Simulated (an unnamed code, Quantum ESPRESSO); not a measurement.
# Gd (Gadolinium): electron-phonon coupling, part 3 of 4

Aim: phonons of metallic Gd (Gadolinium) and how strongly they couple to the electrons.

Quantum ESPRESSO 7.5; DFT PBE, scalar-relativistic, plane waves, PseudoDojo norm-conserving, 4f in core pseudopotentials.

So far. Step 7 (Linear response on the mesh): The acoustic modes at Γ come out as far as 0.4 cm⁻¹ from zero, where they should vanish, a small numerical error. Step 9 (Interpolated phonon bands): All branches are real along the path. The relaxed cell has a = 3.624, c = 5.705 Å (conventional setting).

### 10. Sums over the zone

Sums over the zone need many more wavevectors than were solved, so the interpolation is sampled on a dense mesh.

File matdyn.in:

```
&INPUT
  asr    = 'crystal'
  flfrc  = 'x.fc'
  dos    = .true.
  fldos  = 'x.dos'
  nk1    = 14
  nk2    = 14
  nk3    = 8
  deltaE = 0.3
  la2F   = .true.
/
```

Launch:

```bash
$ matdyn.x -in matdyn.in > matdyn.out
```

Numbers of over 12 decimals in the logs are rounded to 6 here.

The log of the run:

```text
[banner, memory and clock lines left out]
Program MATDYN v.7.5

 mass for atomic type   1 not given; uses mass from file x.fc
 Norm of the difference between old and new effective charges:    0.000000

 Norm of the difference between old and new force-constants:   6.95513e-07

     Message from routine matdyn:
     Z* not found in file x.fc, TO-LO splitting at q=0 will be absent!
 Norm of the difference between old and new effective charges:    0.000000

 Norm of the difference between old and new force-constants:   1.99305e-05

 Norm of the difference between old and new effective charges:    0.000000

 Norm of the difference between old and new force-constants:   4.0876e-05

 Norm of the difference between old and new effective charges:    0.000000

 Norm of the difference between old and new force-constants:   8.51359e-05

 Norm of the difference between old and new effective charges:    0.000000

 Norm of the difference between old and new force-constants:   0.000137867

 Norm of the difference between old and new effective charges:    0.000000

 Norm of the difference between old and new force-constants:   0.000207966

 Norm of the difference between old and new effective charges:    0.000000

 Norm of the difference between old and new force-constants:   0.000316952

 Norm of the difference between old and new effective charges:    0.000000

 Norm of the difference between old and new force-constants:   0.000486536

 Norm of the difference between old and new effective charges:    0.000000

 Norm of the difference between old and new force-constants:   0.000736032

 Norm of the difference between old and new effective charges:    0.000000

 Norm of the difference between old and new force-constants:   0.00107584

 Norm of the difference between old and new effective charges:    0.000000

 Norm of the difference between old and new force-constants:   0.00150546

Note: The following floating-point exceptions are signalling: IEEE_UNDERFLOW_FLAG
```

This step gave:

* share of modes beyond 3i cm⁻¹ on the dense interpolated mesh: 0
* electron-phonon coupling constant: 0.8558
* logarithmic mean frequency weighted by the coupling: 93.73 K
* zero-point energy per atom: 13.9 meV
* heat capacity at 300 K: 24.66 J/(mol atoms K)
* vibrational entropy at 300 K: 51.82 J/(mol atoms K)

The phonon density of states has structure finer than the step of the table below, so its rows give means over 5 cm⁻¹, whole bins alone (the curve runs from 0 to 109 cm⁻¹). Peaks (cm⁻¹: height): 50.4: 0.115, 102.0: 0.250.

Tetrahedra. Phonon density of states against wavenumber; means over each step:

| wavenumber (cm⁻¹) | phonon density of states (1/cm⁻¹/cell) |
| --- | --- |
| 5 | 1.1e-4 |
| 10 | 4.4e-4 |
| 15 | 0.00135 |
| 20 | 0.00282 |
| 25 | 0.00505 |
| 30 | 0.00839 |
| 35 | 0.0128 |
| 40 | 0.0218 |
| 45 | 0.0745 |
| 50 | 0.105 |
| 55 | 0.0881 |
| 60 | 0.0814 |
| 65 | 0.0642 |
| 70 | 0.0684 |
| 75 | 0.0823 |
| 80 | 0.0874 |
| 85 | 0.0797 |
| 90 | 0.0870 |
| 95 | 0.0847 |
| 100 | 0.144 |
| 105 | 0.0932 |

Harmonic thermodynamic functions per atom, summed over the density of states scaled to three modes an atom; melting is ignored. Thermodynamic functions:

```
T (K)  F_vib (meV/atom)  S (J/mol-atom/K)  C_V (J/mol-atom/K)
    0              13.9                 0                   0
   50             11.87             11.48                17.1
  100              2.02             25.52               22.54
  200            -33.78             41.88               24.31
  300            -82.67             51.82               24.66
  400            -140.2             58.93               24.78
  500            -204.3             64.47               24.84
  600            -273.5                69               24.87
  700            -347.1             72.84               24.89
  800            -424.3             76.16                24.9
  900            -504.8             79.09               24.91
 1000            -588.2             81.72               24.92
```

λ by broadening:

```csv
broadening (Ry),lambda,N(E_F) (states/spin/Ry/cell),ω_log (K)
0.005,0.9849,24.1,95.04
0.01,0.9711,24.76,94.04
0.015,0.9176,24.55,93.72
0.02,0.8558,23.74,93.73
0.025,0.7992,22.7,93.84
0.03,0.7511,21.67,93.97
0.035,0.712,20.79,94.1
0.04,0.6815,20.09,94.22
0.045,0.6587,19.56,94.3
0.05,0.6423,19.19,94.36
```

The alpha^2 F has structure finer than the step of the table below, so its rows give means over 0.5 meV, whole bins alone (the curve runs from 0.019 to 13.6 meV). Peaks (meV: height): 5.71: 0.884, 12.66: 1.23.

Gaussian broadening 0.02 Ry. Table of alpha^2 F by phonon energy; means over each step:

```
phonon energy (meV)  alpha^2 F
                1.0     6.4e-5
                1.5     2.2e-4
                2.0     8.2e-4
                2.5    0.00182
                3.0    0.00380
                3.5    0.00726
                4.0     0.0130
                4.5     0.0232
                5.0     0.0562
                5.5      0.450
                6.0      0.639
                6.5      0.529
                7.0      0.451
                7.5      0.422
                8.0      0.331
                8.5      0.312
                9.0      0.360
                9.5      0.448
               10.0      0.402
               10.5      0.358
               11.0      0.412
               11.5      0.365
               12.0      0.428
               12.5      0.801
               13.0      0.370
```

At 300 K the heat capacity has reached 99 % of the Dulong-Petit value.

### 11. The same in the unnamed code

The same cell goes through another code at the same cutoff. The potentials differ. Its k mesh is centred on Γ.

This step: DFT PBE, scalar-relativistic, plane waves, norm-conserving pseudopotentials, 4f in core (unnamed code).

File input.yaml:

```yaml
crystal:
  lattice:
    - [3.623918246, 0.0, 0.0]
    - [-1.8119591239, 3.1384052617, 0.0]
    - [0.0, 0.0, 5.7048973339]
  atoms:
    - { symbol: Gd, position: [0.3333333333, 0.6666666667, 0.25] }
    - { symbol: Gd, position: [0.6666666667, 0.3333333333, 0.75] }
kpoints:
  mp_grid: { grid: [12, 12, 6] }
hamiltonian:
  xc: pbe
  pseudopotentials:
    kind: nc
    paw: { Gd: "pseudopotentials/pbe/nc/lanthanide_3plus/Gd.nc.paw" }
    accuracy: standard
scf:
  occupations: { method: cold, width: 0.27211 }
output:
  eigenvalues: true
basis:
  ecutwfc: 598.65
phonons:
  method: dfpt
  qmesh: [3, 3, 2]
  temperatures: { t_max: 1000, t_step: 50 }
  qpath:
    path:
      - [[0.0, 0.0, 0.0], [0.5, 0.0, 0.0], [0.33333333, 0.33333333, 0.0], [0.0, 0.0, 0.0], [0.0, 0.0, 0.5], [0.5, 0.0, 0.5], [0.33333333, 0.33333333, 0.5], [0.0, 0.0, 0.5]]
      - [[0.5, 0.0, 0.5], [0.5, 0.0, 0.0]]
      - [[0.33333333, 0.33333333, 0.5], [0.33333333, 0.33333333, 0.0]]
    npoints: 12
  electrical_resistivity: { temperatures: [77, 300], mesh: [24, 24, 12] }
```

Launch:

```bash
$ dft run input.yaml --threads 8 --pin off --max-ram 16384MiB --backend cpu --events-out ev --progress --plain --runs-dir out
```

The log of the run:

```text
Warning: basis.ecutwfc = 598.65 eV is below the records' recommended 707.496042 eV, and the density's cutoff is lower with it unless basis.ecutrho_ratio is high enough to keep the records' density cutoff: compare with a run at a higher cutoff
Engine: dft, x86_64-unknown-linux-gnu
Pseudopotentials: kind: nc
Pseudopotential: Gd, nc, valence charge 11, recommended cutoff 707.496042 eV (normal), <dir>
Functional definition: PBE
  parameter kappa = 0.804
  parameter beta = 0.066725
  exchange = pbe_x(kappa = kappa, mu = beta*pi^2/3)
  correlation = pbe_c(beta = beta)
Crystal: 2 atoms, lattice volume = 64.884 Å³
Basis set: ecut = 598.65 eV, 2165 PW (Γ), exchange–correlation on 60×60×96 points (8 copies of the dense FFT grid, shifted against one another)
Bands: 15, of which v1, the nominal top of the filled ones, is band 11 counted from 1 (10 counted from 0)
Symmetry: 24 space group operations
k-points: 76 of 864
Non-local potential: Gd, projectors of the file, l = 0: 2, l = 1: 2, l = 2: 2, l = 3: 1
Initial density: superposition of atomic densities (chi_scale 0.1, normalization cell)
Initial wavefunctions: pseudopotential atomic-orbital guess
Functional: x = pbe(κ = 0.804, μ = 0.219515), c = pbe(β = 0.066725)
SCF iter   1: F=—  HF=-2264.204989 eV  |F-HF|=—  |Δ(HF+E_count)|=         —  Δρ=1.05e-2  dr2=1.01e-1  ethr=3.10e-3  ⟨swp⟩=7.1  Hψ=15803  notcnv=0
automatic band count: the SCF goes on with 19 bands, as 15 were too few: they end inside the smearing window of the response
preconditioner: auto → Kerker (q_TF=auto, 2.278 Å⁻¹)  [metal: Δε(μ)=0.008 eV  Ē_g=4.377 eV  σ=0.272 eV  W_gap=0.02  n_scr=10 (ndim 8)  ℏωp=11.3 eV  f_vac=0.000  D(μ)=3.49/eV (n_scr^D=34)]
SCF iter   2: F=—  HF=-2264.188657 eV  |F-HF|=—  |Δ(HF+E_count)|=   1.63e-2  S|Δr|=    0.00e0  Δρ=6.85e-3  dr2=4.45e-2  ethr=4.60e-4  ⟨swp⟩=1.9  Hψ=2343  notcnv=0  defer=2
SCF iter   3: F=—  HF=-2264.179498 eV  |F-HF|=—  |Δ(HF+E_count)|=   9.16e-3  S|Δr|=    0.00e0  Δρ=1.10e-3  dr2=4.94e-4  ethr=2.02e-4  ⟨swp⟩=2.4  Hψ=2332  notcnv=0  defer=2
SCF iter   4: F=—  HF=-2264.179362 eV  |F-HF|=—  |Δ(HF+E_count)|=   1.36e-4  S|Δr|=    0.00e0  Δρ=2.10e-4  dr2=3.14e-5  ethr=2.24e-6  ⟨swp⟩=2.6  Hψ=2354  notcnv=0  defer=2
SCF iter   5: F=—  HF=-2264.179354 eV  |F-HF|=—  |Δ(HF+E_count)|=   7.73e-6  S|Δr|=    0.00e0  Δρ=2.67e-5  dr2=3.48e-7  ethr=1.43e-7  ⟨swp⟩=2.5  Hψ=2267  notcnv=0  defer=2
SCF iter   6: F=—  HF=-2264.179354 eV  |F-HF|=—  |Δ(HF+E_count)|=   3.90e-7  S|Δr|=    0.00e0  Δρ=4.02e-6  dr2=8.46e-9  ethr=1.58e-9  ⟨swp⟩=2.2  Hψ=2117  notcnv=0  defer=2
SCF iter   7: F=—  HF=-2264.179354 eV  |F-HF|=—  |Δ(HF+E_count)|=   1.16e-9  S|Δr|=    0.00e0  Δρ=4.40e-7  dr2=1.47e-10  ethr=3.85e-11  ⟨swp⟩=2.4  Hψ=1985  notcnv=0  defer=3
SCF iter   8: F=-2264.179354 eV  HF=-2264.179354 eV  |F-HF|=4.55e-13  |Δ(HF+E_count)|=  2.09e-11  S|Δr|=    0.00e0  Δρ=9.73e-8  dr2=5.94e-12  ethr=1.00e-12  ⟨swp⟩=14.7  Hψ=11006  notcnv=0
SCF 1 converged in 8 iterations: F = -2264.179354 eV  dr2 = 5.94e-12
NSCF: frozen V_eff on 76 k-points
NSCF: frozen V_eff on 172 k-points
DFPT response loops at q = (0, 0, 0) (fractional): preconditioner auto → Kerker (q_TF=auto, 2.278 Å⁻¹) (partly filled bands, converged f_vac=0.000); β = 1.00, the filter's whole step (`scf.mixing.beta` (0.50) is not read by the response loops under this deck's `scf.mixing.preconditioner`; to damp them name `kerker` or `kerker_dos`, under which they read `scf.mixing.beta`, and type it under 1.00, their step now; both keys bind the ground state too); Broyden in place of MSR1
NSCF: frozen V_eff on 344 k-points
DFPT response loops at q = (0, 0, -0.5) (fractional): mixed as the last ones told, above
NSCF: frozen V_eff on 624 k-points
DFPT response loops at q = (0, 0.333333, 0) (fractional): mixed as the last ones told, above
NSCF: frozen V_eff on 624 k-points
DFPT response loops at q = (0, 0.333333, -0.5) (fractional): mixed as the last ones told, above
NSCF: frozen V_eff on 624 k-points
DFPT response loops at q = (0.333333, 0.333333, 0) (fractional): mixed as the last ones told, above
NSCF: frozen V_eff on 624 k-points
DFPT response loops at q = (0.333333, 0.333333, -0.5) (fractional): mixed as the last ones told, above
Bands: 19, of which v1, the nominal top of the filled ones, is band 11 counted from 1 (10 counted from 0)
SCF iter   1: F=—  HF=-2264.204989 eV  |F-HF|=—  |Δ(HF+E_count)|=         —  Δρ=1.05e-2  dr2=1.01e-1  ethr=3.10e-3  ⟨swp⟩=7.1  Hψ=9076  notcnv=0
SCF iter   2: F=—  HF=-2264.188657 eV  |F-HF|=—  |Δ(HF+E_count)|=   1.63e-2  S|Δr|=    0.00e0  Δρ=6.85e-3  dr2=4.45e-2  ethr=4.60e-4  ⟨swp⟩=1.9  Hψ=2343  notcnv=0  defer=2
SCF iter   3: F=—  HF=-2264.179498 eV  |F-HF|=—  |Δ(HF+E_count)|=   9.16e-3  S|Δr|=    0.00e0  Δρ=1.10e-3  dr2=4.94e-4  ethr=2.02e-4  ⟨swp⟩=2.4  Hψ=2332  notcnv=0  defer=2
SCF iter   4: F=—  HF=-2264.179362 eV  |F-HF|=—  |Δ(HF+E_count)|=   1.36e-4  S|Δr|=    0.00e0  Δρ=2.10e-4  dr2=3.14e-5  ethr=2.24e-6  ⟨swp⟩=2.6  Hψ=2354  notcnv=0  defer=2
SCF iter   5: F=—  HF=-2264.179354 eV  |F-HF|=—  |Δ(HF+E_count)|=   7.73e-6  S|Δr|=    0.00e0  Δρ=2.67e-5  dr2=3.48e-7  ethr=1.43e-7  ⟨swp⟩=2.5  Hψ=2267  notcnv=0  defer=2
SCF iter   6: F=—  HF=-2264.179354 eV  |F-HF|=—  |Δ(HF+E_count)|=   3.90e-7  S|Δr|=    0.00e0  Δρ=4.02e-6  dr2=8.46e-9  ethr=1.58e-9  ⟨swp⟩=2.2  Hψ=2117  notcnv=0  defer=2
SCF iter   7: F=—  HF=-2264.179354 eV  |F-HF|=—  |Δ(HF+E_count)|=   1.16e-9  S|Δr|=    0.00e0  Δρ=4.40e-7  dr2=1.47e-10  ethr=3.85e-11  ⟨swp⟩=2.4  Hψ=1985  notcnv=0  defer=3
SCF iter   8: F=-2264.179354 eV  HF=-2264.179354 eV  |F-HF|=0.00e0  |Δ(HF+E_count)|=  2.96e-11  S|Δr|=    0.00e0  Δρ=9.72e-8  dr2=5.95e-12  ethr=1.00e-12  ⟨swp⟩=3.9  Hψ=3784  notcnv=0
SCF 2 converged in 8 iterations: F = -2264.179354 eV  dr2 = 5.95e-12
NSCF: frozen V_eff on 76 k-points
NSCF: frozen V_eff on 76 k-points
[...]
SCF converged after 8 iterations
Stability not checked: this state was not tested for a lower state beside it, because cold or Methfessel-Paxton smearing, or corrected tetrahedra, fill the levels in a way that the test cannot read (fill_not_monotonic; see scf.lower_state_search)
Free energy (F): -2264.179354 eV
Harris-Foulkes:  -2264.179354 eV  (|F-HF|=4.55e-13)
Internal energy: -2264.161164 eV  (E = F + TS)
E sigma→0 (E₀):  -2264.173290 eV
Entropy (-TS):   -0.018190 eV (-9.095 meV/atom)
Fermi energy:    10.482843 eV
--- Per-component energies (eV) ---
  E_band       = -216.285775
  E_kinetic    = 546.600471
  E_local      = -1046.796750  (includes V_loc(G=0)·N_el)
  E_nonlocal   = 78.984786
  E_hartree    = 295.586269
  E_xc         = -561.025315
  E_vxc        = -386.246826  (∫ρ·V_xc dr)
  E_ewald      = -1577.510625
  E_smearing   = -0.018190  (= −TS)
  E_closure    = 0.000000  (closes the sum)
  Σ components = -2264.179354   (vs F -2264.179354, Δ=0.00e0)
--- Band table (eV; the first three rows and the last of 76) ---
  k-point 0: bands = [... 7 lower, -11.0042, 5.7237, 8.3565, 12.0148, 12.1498, 12.1498, 12.4628, 12.8453, ... 4 higher]
  k-point 1: bands = [... 7 lower, -11.0581, 5.9297, 8.2937, 11.7132, 12.0457, 12.0457, 12.2747, 12.6735, ... 4 higher]
  k-point 2: bands = [... 7 lower, -11.0811, 6.5002, 7.9692, 11.3170, 11.8234, 11.9622, 11.9622, 12.3337, ... 4 higher]
  k-point 75: bands = [... 7 lower, -11.1495, 9.8873, 9.8873, 10.1075, 10.1075, 11.1332, 11.1332, 13.2979, ... 4 higher]
--- Phonons (Γ-DFPT): 2 representative perturbations + reference (Σ response iterations 8) ---
  ASR residual: 9.065e-5 → 0.000e0 eV/Å²; symmetrization residual: 2.468e-9 eV/Å²
  ASR residual per site (eV/Å²): 9.06e-5 9.06e-5
  Γ frequencies (cm⁻¹): 0.00 0.00 0.00 60.16 60.16 100.79
--- Phonons (arbitrary-q DFPT): 6 irreducible q on the 3×3×2 mesh ---
  q = [0.0000, 0.0000, 0.0000] (star 1, of the zone-centre solve; hermiticity 8.40e-10, symmetrization 4.20e-10): -0.00 -0.00 0.00 60.16 60.16 100.79
  q = [0.0000, 0.0000, -0.5000] (star 1, 2 solved perturbations in 248 linear systems a pass and spin channel, the states on 172 of 864 k-point pairs; hermiticity 2.76e-7, symmetrization 1.38e-7): 43.28 43.28 43.28 43.28 81.82 81.82
  q = [0.0000, 0.3333, 0.0000] (star 6, 3 solved perturbations on 312 of 864 k-point pairs; hermiticity 4.96e-7, symmetrization 5.99e-9): 45.89 49.52 83.81 84.21 91.28 100.42
  q = [0.0000, 0.3333, -0.5000] (star 6, 3 solved perturbations on 312 of 864 k-point pairs; hermiticity 4.80e-7, symmetrization 4.88e-9): 62.63 62.63 65.52 65.52 99.29 99.29
  q = [0.3333, 0.3333, 0.0000] (star 2, 2 solved perturbations in 436 linear systems a pass and spin channel, the states on 312 of 864 k-point pairs; hermiticity 2.53e-7, symmetrization 1.26e-7): 72.82 72.82 74.91 74.91 91.07 103.61
  q = [0.3333, 0.3333, -0.5000] (star 2, 2 solved perturbations in 436 linear systems a pass and spin channel, the states on 312 of 864 k-point pairs; hermiticity 2.61e-7, symmetrization 1.31e-7): 40.42 40.42 95.61 95.61 99.21 99.21
  sum rule: each row above includes the acoustic sum rule's correction from the zone centre's row sums; it moved no ω² by more than (0.40 cm⁻¹)²
  mesh force constants: q→R imaginary residual 1.29e-16; ASR residual 9.065e-5 → 0.000e0 eV/Å²; symmetrization residual 2.665e-15 eV/Å²
  interpolated dispersion: 111 rows × 6 modes
  density of states and harmonic sums: on the 21×21×12 q-mesh, interpolated from the force constants of a 3×3×2 supercell (no non-analytic term)
  largest difference from the sums on the solved wave vectors: F 4.65e-2 eV, S 6.09e-5 and C_V 1.43e-5 eV/K
  zero-point energy: 0.027585 eV/cell   skipped modes (ω ≤ 0): 3   left out of the sums: 9.45e-5 of the cell's modes: C_V's classical limit lies that fraction below 3 k_B per atom; for a crystal, a wire or a layer, F and S can be off by more, and a phonons.interpolated_qmesh denser along its periods is the remedy for the sampling
--- Electrical resistivity: potentials and phonons of a 3×3×2 supercell ---
  scattering by harmonic phonons alone, with no dipole-dipole term; scattering by other electrons, impurities, surfaces and spin disorder is left out, and so is spin–orbit coupling
  the resistivity is that of a variational response, whose dependence on the energy is improved iteratively
  at the Fermi level of each mesh (of a tensor a third of its trace):
           mesh   spin    states/(eV spin)  plasma energy (eV)         λ      λ_tr    ħω_log (meV)
       24×24×12                     1.8176              4.5119    0.8824    0.9342           7.826
        12×12×6                     1.9787              4.6581    0.9537    0.9952           7.865
          6×6×3                     1.5003              3.8084    0.7200    0.7776           7.952
  resistivity on the deck's mesh, µΩ·cm:
     T (K)       trace/3  mesh converged            xx            yy            zz    lowest order   relaxation time
     77.00      1.3073e1              no      1.5446e1      1.5446e1      8.3280e0        1.3503e1          1.2955e1
    300.00      5.8940e1              no      6.9566e1      6.9566e1      3.7690e1        6.0681e1          5.8350e1
  mean free path at 77 K (of a tensor a third of its trace): 8.53 nm by what each carries, 7.87 by the Fermi surface alone
  Hall coefficient in a weak field at 77 K (a third of the trace): -1.182e-10 m³/C (as a tensor it moves by 8.9 % between the two finest meshes); by each state's relaxation time: -1.245e-10 m³/C; by a constant relaxation time: -1.036e-10 m³/C
  mean free path at 300 K (of a tensor a third of its trace): 1.90 nm by what each carries, 1.74 by the Fermi surface alone
  Hall coefficient in a weak field at 300 K (a third of the trace): -1.148e-10 m³/C (as a tensor it moves by 9.8 % between the two finest meshes); by each state's relaxation time: -1.210e-10 m³/C; by a constant relaxation time: -1.023e-10 m³/C
  the resistivity times a path that all electrons share, by the Fermi surface of the deck's mesh alone (a third of the trace): 1.040e-15 Ω·m²
  not converged in the mesh (λ; λ_tr; the resistivity at 77 K by 2.55 %; the resistivity at 300 K by 2.42 %): between neighbouring meshes, the two finest first, λ moves by 8.09 % and 24.50 %, λ_tr by 6.70 % and 22.07 % and the resistivity by up to 2.55 % and 24.45 %; an estimate, no bound, puts it up to 6.9e-7 % above the Boltzmann equation's exact value after up to 3 iterations (at most 30 are made, fewer where the estimate is under 1.0e-6 % of each spin channel's own resistivity)
  vibrations of 18 cells: unjudged by the run; compare a larger repeat
  the changes of the potential over all sites missed a rigid shift's by 0.00 % (the site terms' by 0.00 %)
  at the force constants' own smearing the fine mesh and the k-points of their solves give squared frequencies that differ by 4.3 % of the larger at the most, at (0, 0, 0)
```

Wall time 5.8 min (8 threads); peak memory 2.4 GiB.

Read from the output:

```yaml
sum_rule_residual_before_enforcement: 9.06e-5 eV/Å²
mean_frequency: 74.2 cm⁻¹
debye_temperature_second_moment: 143 K
logarithmic_mean_frequency: 70.8 cm⁻¹
electron_phonon_coupling_constant: 0.8824
logarithmic_mean_frequency_weighted_by_the_coupling: 90.8 K
highest_optical_zone_centre_mode_no_lo_to_term: 100.8 cm⁻¹
lowest_optical_zone_centre_mode: 60.16 cm⁻¹
lowest_mode_on_the_q_mesh_acoustic_ones_at_the_zone_centre_apart: 40.42 cm⁻¹
zero_point_energy_per_atom: 13.79 meV
vibrational_entropy_at_300_k: 52.03 J/(mol atoms K)
```

(Part 3 of 4 ends here.)

[Host names and launcher messages were left out of these logs when they were recorded.]

[Logs are printed without paths, hosts, clocks, repeated set-up lines and the standing remarks that a program may print on its own settings, such as how far it seeks lower states.]

[Hosts, paths, dates, database ids (printed as entryN), source tags and the programs' standing remarks are cut or masked in the printed files.]
